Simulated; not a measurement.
# O_i (void) in SiC (P6_3mc), charge 0, part 2 of 2

How does the lattice of SiC (P6_3mc) respond to O_i (void) at charge 0, and which states lie at the filling edge? The model is a cell of 108 host atoms with 1 O put in.

Plane-wave PAW DFT, r2SCAN; relaxation and single points of a defect supercell.

So far. Step 2 (Relaxation, r2SCAN): Among the atoms that came to bonding distance: Si5–O109 1.59 Å (from 2.01); C8–O109 1.41 Å (from 2.01).

## 3. Single point

Level of this step: plane-wave PAW DFT, r2SCAN; single point of a neutral defect supercell on the structure relaxed with r2SCAN; PAW set soft_1.

Defect states can disperse in a cell of this size, so the energy is taken again at a 2×2×2 shifted mesh, on the relaxed structure. This run also reports how far each state near the gap is spread.

The sampling is now a 2×2×2 shifted mesh.

File q0.point/input.yaml:

```yaml
crystal:
  checkpoint: "../q0.relax.run"
  host: checkpoint
basis:
  ecutwfc: 500
  xc_grid: 2
hamiltonian:
  xc: r2scan
  pseudopotentials: { kind: paw, paw: { folder: soft_1 } }
kpoints:
  mp_grid: { grid: [2, 2, 2], shift: [0.5, 0.5, 0.5] }
scf:
  occupations: { method: fermi_dirac, width: 0.01 }
  max_iter: 100
output:
  forces: true
  eigenvalues: true
  charged_corrections:
    epsilon: [7.09, 7.09, 7.35]
    static_epsilon: [10.43, 10.43, 10.95]
    defect_position: [0.111111, 0.222222, 0.437048]
  eigenstates: { localisation: true }
  populations: true
  band_densities: [{ bands: [v1, v1] }, { bands: [c1, c1] }]
  write_density: true
  write_potential: true
  volumetric_format: npy
  elf: true
checkpoint:
  read: "../q0.relax.run"
  write: "../q0.point.run"
  compress: false
  write_wavefunctions: false
  write_every: 100000
```

Run with:

```console
dft run input.yaml --threads 4 --pin off --max-ram 15073MiB --backend cpu --events-out ev --progress --plain --runs-dir out
```

Numbers of over 12 decimals in the logs are rounded to 6 here.

What it wrote:

```text
[...]
crystal.checkpoint: the structure is that of <dir>, a `relax` run, at its step 16: its result, under r2scan at a charge of 0 e; 109 atoms read, 0 with a starting moment; crystal.structure_sha256 for this input is
[...]
Crystal: 109 atoms, lattice volume = 1116.095 Å³
Basis set: ecut = 500 eV, 28399 PW (Γ), exchange–correlation on 144×144×240 points (8 copies of the dense FFT grid, shifted against one another)
Bands: 328, of which v1, the nominal top of the filled ones, is band 219 counted from 1 (218 counted from 0)
Symmetry: 1 space group operations
[...]
k-points: 4 of 8 (time reversal used)
[...]
Stability of the state it starts from, as read at its close in the unpolarized treatment: not read negative (Ritz values of 1 − χ₀K, real part plus size of imaginary part, from 0.96 to 1.3, by its mixing steps under no symmetry)
[...]
SCF iter   7: F=-48696.717101 eV  HF=-48696.717101 eV  |F-HF|=2.58e-9  |Δ(HF+E_count)|=   4.95e-8  Δρ=8.43e-7  dr2=8.41e-9  dr2_τ=9.12e-10  ethr=2.28e-11  ⟨swp⟩=14.5  Hψ=9246  notcnv=0
SCF 1 converged in 7 iterations: F = -48696.717101 eV  dr2 = 8.41e-9
[...]
SCF converged after 7 iterations
Free energy (F): -48696.717101 eV
[...]
Internal energy: -48696.717101 eV  (E = F + TS)
E sigma→0 (E₀):  -48696.717101 eV
Fermi energy:    10.740604 eV
[...]
--- Forces (eV/Å), atoms counted from 1 ---
  atom   1  Si     0.03779851    -0.02875731     0.03045549
  atom   2  Si    -0.04779724     0.00225035     0.01092703
  [... 2 atoms left out ...]
  atom   5  Si     0.05652986    -0.03795848     0.05469162
  [... 2 atoms left out ...]
  atom   8  C      0.05065963    -0.03431621    -0.06095846
  [... 2 atoms left out ...]
  atom  11  C     -0.05534724    -0.01332822     0.00602762
  [... 2 atoms left out ...]
  atom  14  Si    -0.04148056     0.01803376     0.03105519
  [... 2 atoms left out ...]
  atom  17  Si     0.04495695    -0.00050586     0.03320382
  [... 2 atoms left out ...]
  atom  20  C      0.07677972    -0.02122053    -0.04765221
  [... 2 atoms left out ...]
  atom  23  C     -0.01903396     0.00285410    -0.04525109
  [... 29 atoms left out ...]
  atom  53  Si     0.02401976    -0.02257908     0.01263351
  [... 2 atoms left out ...]
  atom  56  C      0.05010419    -0.04022154     0.01445129
  [... 52 atoms left out ...]
  atom 109  O      0.00583422    -0.00755589    -0.04433549
  max |Σ_I F_I| component: 5.28e-2 eV/Å
--- Band table (eV) ---
[...]
[... further k-points left out ...]
--- Löwdin populations: 109 sites ---
  site symbol       q [e]
     0     Si      2.9280
     1     Si      2.9358
  [... 2 atoms left out ...]
     4     Si      2.7476
  [... 2 atoms left out ...]
     7      C      4.5809
  [... 2 atoms left out ...]
    10      C      4.9938
  [... 2 atoms left out ...]
    13     Si      2.9362
  [... 2 atoms left out ...]
    16     Si      2.9424
  [... 2 atoms left out ...]
    19      C      4.9690
  [... 2 atoms left out ...]
    22      C      4.9683
  [... 29 atoms left out ...]
    52     Si      2.9464
  [... 2 atoms left out ...]
    55      C      4.9773
  [... 52 atoms left out ...]
   108      O      6.5523
  spilling = 0.010304 (of n_electrons = 438.000000)
--- Band densities, each state counted as filled ---
  window                                       electrons  max residual (eV)  cut levels
  bands: [v1, v1]                               2.000000             1.4e-9           0
  bands: [c1, c1]                               2.000000             4.4e-4           0
```

Run time: 4.4 min. Hardware: 4 threads of Arm Neoverse V1, shared host; peak memory 8.1 GiB; 17 min of CPU time.

In the SCF lines HF is the Harris–Foulkes energy and dr2 the Hartree energy of the density residual, in eV; the loop may stop once dr2 is under the threshold and the program's other checks hold. Hψ counts applications of the Hamiltonian.

Under r2SCAN at a 2×2×2 shifted mesh the largest force component on this structure is 0.08 eV/Å.

From eigenstates.tsv, first k-point; energies on the run's zero. The participation number counts the atoms that a state is spread over, of 109; bands count from 0.

```tsv
spin	band	energy (eV)	occupation	participation	largest share on	share
both	213	8.818	2.00	64.0	O109	0.05
both	214	8.941	2.00	73.5	C105	0.03
both	215	9.005	2.00	75.1	C8	0.03
both	216	9.043	2.00	55.3	C8	0.06
both	217	9.131	2.00	63.8	C8	0.06
both	218	9.279	2.00	23.4	C8	0.14
both	219	12.178	0.00	66.6	Si5	0.05
both	220	12.383	0.00	97.1	Si16	0.02
both	221	12.543	0.00	77.1	Si4	0.02
both	222	12.623	0.00	94.4	Si27	0.02
both	223	12.934	0.00	104.1	Si27	0.01
```

Under r2SCAN at the first k-point of a 2×2×2 shifted mesh, the highest filled state is spread over 23 of 109 atoms, and the lowest empty one, 2.90 eV above it, is spread over 67 of 109 atoms.

Valence electrons by atom (Löwdin), nearest atoms first, with the excess over far atoms of the same element, which can also hold differences between inequivalent host sites (the log counts sites from 0):

```tsv
atom	distance from the centre (Å)	electrons	excess
O109	1.57	6.552	-
Si53	2.01	2.946	0.009
C20	2.02	4.969	-0.012
C56	2.02	4.977	-0.004
Si17	2.03	2.942	0.005
Si5	2.21	2.748	-0.190
C8	2.28	4.581	-0.400
Si14	2.38	2.936	-0.001
```

Smooth density of the highest filled band in the ac plane at fractional y = 0.222, through the centre, with atoms of Si and C within 0.45 Å of it.

Ten steps, logarithmic in the rise over the least value, from '_' (0.00 × 1e-2 Å⁻³) to '@' (2.63 × 1e-2 Å⁻³), each cell a mean:
```
::--====--::..__..::::::::::::..::==******==::..__..
..________..::::..________..::--::........__..::::::
..______::==++==--..____..--==++==--..____..--====--
::......--==++==--::......==++++==::......::==++++==
....::::::::::::....::--::::----::....::--::::::::::
::==++++--..____..::==++++--..__..::==++++--..____..
==++****++--..__::--++****==::__..--++****++--..__::
--==++**++--::..::--++****++--....::==++**++==::....
....::--::::........::----::::........::::::........
--..______..------..________..----::..______..--====
==::______::==++==::______..--++++==::______::++****
--..______::==++==::______..--++++==::______::==++++
::::..........::::..__________..::::..________..::::
==--::::::------::..______..::----::..______..::--==
++--....::==****++--..____::++****++::____::==++****
++==--::..--****++--..__..--++##**++::____::==**##**
--------....--==--::______..--==--::..____..::==++==
++::......____..::..______......::::::..__..--++****
**==::..::::--==++++--..::--==++**++==::..--====++**
**==::::--====******++::::====++****++==--**%%%%%%##
==::--==--::--======--::::....::--====++++++######**
..--**##**==::......--++++--::....--++##%%##++----::
--++##%%##++--..::==**##****==::..--++%%@@@@##==::__
==**####**==--::--++******++==--==**%%@@@@**++==::..
```
Columns run along a (9.2 Å), rows up along c (15.1 Å). Atoms in or near the plane, at fractional coordinates: Si at (0.11, 0.83), Si at (0.11, 0.16), C at (0.11, 0.71), C at (0.11, 0.04), Si at (0.45, 0.83), Si at (0.45, 0.16), C at (0.45, 0.71), C at (0.45, 0.04), Si at (0.78, 0.84), Si at (0.78, 0.16), C at (0.78, 0.71), C at (0.78, 0.04).

Smooth density of the lowest empty band in the ac plane at fractional y = 0.222, through the centre, with atoms of Si and C within 0.45 Å of it.

Values in units of 1e-2 Å⁻³, 13 rows by 16 columns, each cell a mean:
```
0.1 0.0 0.0 0.0 0.1 0.1 0.1 0.1 0.1 0.1 0.1 0.1 0.1 0.1 0.1 0.1
0.1 0.1 0.1 0.1 0.0 0.1 0.2 0.3 0.2 0.1 0.0 0.1 0.2 0.2 0.1 0.0
0.2 0.1 0.1 0.1 0.1 0.1 0.1 0.1 0.3 0.3 0.2 0.1 0.1 0.1 0.2 0.2
0.3 0.4 0.3 0.3 0.1 0.2 0.8 0.5 0.2 0.2 0.2 0.1 0.4 0.5 0.1 0.2
0.3 0.2 0.1 0.4 0.7 0.4 0.4 0.3 0.1 0.3 0.4 0.2 0.2 0.2 0.1 0.3
0.2 0.1 0.1 0.2 0.3 0.2 0.2 0.1 0.1 0.2 0.2 0.1 0.1 0.2 0.2 0.2
0.3 0.3 0.3 0.3 0.2 1.0 1.2 0.8 0.5 0.2 0.1 0.4 0.8 1.1 0.8 0.2
0.1 0.1 0.1 0.0 0.1 0.2 0.3 0.3 0.2 0.1 0.1 0.2 0.3 0.3 0.2 0.1
0.0 0.0 0.0 0.0 0.0 0.1 0.2 0.1 0.1 0.1 0.1 0.1 0.1 0.1 0.1 0.0
0.1 0.1 0.1 0.1 0.0 0.2 0.3 0.3 0.2 0.1 0.0 0.1 0.2 0.2 0.1 0.0
0.1 0.1 0.1 0.1 0.1 0.1 0.1 0.1 0.1 0.0 0.1 0.1 0.1 0.1 0.0 0.0
0.0 0.0 0.0 0.1 0.1 0.1 0.1 0.1 0.1 0.1 0.1 0.1 0.1 0.1 0.0 0.0
0.1 0.2 0.2 0.1 0.0 0.0 0.2 0.3 0.1 0.1 0.0 0.0 0.2 0.2 0.1 0.0
```
Columns run along a (9.2 Å), rows up along c (15.1 Å). Atoms in or near the plane, at fractional coordinates: Si at (0.11, 0.83), Si at (0.11, 0.16), C at (0.11, 0.71), C at (0.11, 0.04), Si at (0.45, 0.83), Si at (0.45, 0.16), C at (0.45, 0.71), C at (0.45, 0.04), Si at (0.78, 0.84), Si at (0.78, 0.16), C at (0.78, 0.71), C at (0.78, 0.04).

Electrostatic potential energy in the ac plane at fractional y = 0.222, through the centre, with atoms of Si and C within 0.45 Å of it. With pseudopotentials it is smooth inside the atoms' cores, unlike the true potential.

Ten even steps from '_' (-29 eV) to '@' (13 eV), each cell a mean:
```
%%@@@@@@@@%%%%####%%@@@@@@@@%%####%%@@@@@@@@@@%%####
@@@@@@@@@@@@@@@@@@@@@@@@@@@@@@@@@@@@@@@@@@@@@@@@@@@@
%%##++==**%%@@@@@@%%**==++##%%@@@@@@##++==++%%@@@@@@
##::--==..++%%@@%%++..==--::##%%@@##--::++..==%%@@%%
##--::::::**@@@@@@**::::::--##@@@@%%++::::::++%%@@@@
@@%%**++##@@@@@@@@@@##++**%%@@@@@@@@%%**++##%%@@@@@@
%%==____::%%%%%%%%%%::____==%%%%%%%%**____..##%%%%%%
%%**::::++%%##**##%%++::::**##****####--::==####++**
%%@@@@@@@@%%######%%@@@@@@@@%%####%%@@@@@@@@@@%%####
@@@@@@@@@@@@@@@@@@@@@@@@@@@@@@@@@@@@@@@@@@@@@@@@@@@@
@@@@@@@@@@@@%%%%%%@@@@@@@@@@@@%%%%@@@@@@@@@@@@%%%%%%
%%@@@@@@@@%%##**##%%@@@@@@@@%%##**##@@@@@@@@%%##****
%%@@@@@@@@%%%%####%%@@@@@@@@%%####%%@@@@@@@@@@%%####
@@@@@@@@@@@@@@@@@@@@@@@@@@@@@@@@@@@@@@@@@@@@@@@@@@@@
@@@@@@@@@@@@@@%%%%@@@@@@@@@@@@%%%%@@@@@@@@@@@@@@%%%%
%%@@@@@@@@%%##**##%%@@@@@@@@%%****##%%@@@@@@@@##**##
%%@@@@@@@@%%##**##%%@@@@@@@@%%####%%%%@@@@@@%%##**##
@@@@@@@@@@@@@@@@@@@@@@@@@@@@@@@@@@@@@@@@@@@@@@@@@@@@
@@##++++##%%@@@@@@%%##++++##%%@@@@@@%%**++**%%@@@@@@
##::::--..++%%%%%%**..--::::##%%%%%%--..==..==%%%%%%
##--::::::**@@@@@@**::--::::##@@@@%%==::--..++%%@@@@
@@%%**++##@@@@@@@@@@##++**%%@@@@@@@@%%**++**%%@@@@@@
%%++____--%%@@@@@@%%--____++%%@@@@@@**..__..##@@@@@@
%%**::..==%%##**##%%==..::++%%########::..--##%%####
```
Columns run along a (9.2 Å; values clipped at the 3rd and 97th percentile), rows up along c (15.1 Å). Atoms in or near the plane, at fractional coordinates: Si at (0.11, 0.83), Si at (0.11, 0.16), C at (0.11, 0.71), C at (0.11, 0.04), Si at (0.45, 0.83), Si at (0.45, 0.16), C at (0.45, 0.71), C at (0.45, 0.04), Si at (0.78, 0.84), Si at (0.78, 0.16), C at (0.78, 0.71), C at (0.78, 0.04).

## 4. What came out

```
charge                                                                 : 0
total moment                                                           : none, the run has no spin polarisation
energy gained in the first finished relaxation of this state as set up : 8.68 eV, from the start as set up
largest displacement from the places given at the start                : 1.57 Å
neighbours of O109                                                     : C 1.41, Si 1.59, Si 1.99, C 2.33, Si 2.67, Si 2.67, C 2.72, C 2.72 Å
highest filled state at the first k-point                              : spread over 23 of 109 atoms
lowest empty state at the first k-point                                : 2.90 eV above it, spread over 67 of 109 atoms
```

**Reading.** At charge 0 the cell relaxes by 8.68 eV from its start (a figure that depends in part on that start) in its first finished relaxation; after the last one (r2SCAN) atoms stand up to 1.57 Å from the places given at the start; at the first k-point the highest filled state is spread over 23 of 109 atoms and the lowest empty one lies 2.90 eV above it. place-levels (r2SCAN) holds charge 0 at 0 μB, and puts (0/−1) at 3.36 eV (no change of the lowest state) above the valence top, with a gap of 2.37 eV. The energy fell by 8.676 eV from the randomly displaced start; against the sites as typed, O109 ends farthest off, by 1.57 Å, once the mean shift is taken out. O109 ends 1.57 Å from where it was put, so the defect's name tells the start alone. Limits: r2SCAN makes the gap too small and tends to spread out bound carriers.

[Logs are printed without paths, hosts, clocks, repeated set-up lines and the standing remarks that a program may print on its own settings, such as how far it seeks lower states.]

[Hosts, paths, dates, database ids (printed as entryN), source tags and the programs' standing remarks are cut or masked in the printed files.]

[A defect's name tells the site on which it was built; relaxed atoms can leave that site.]

[For some hosts the program warned that the k-mesh of the response run may be too coarse for force constants and the static dielectric constant; such warnings are not shown here.]
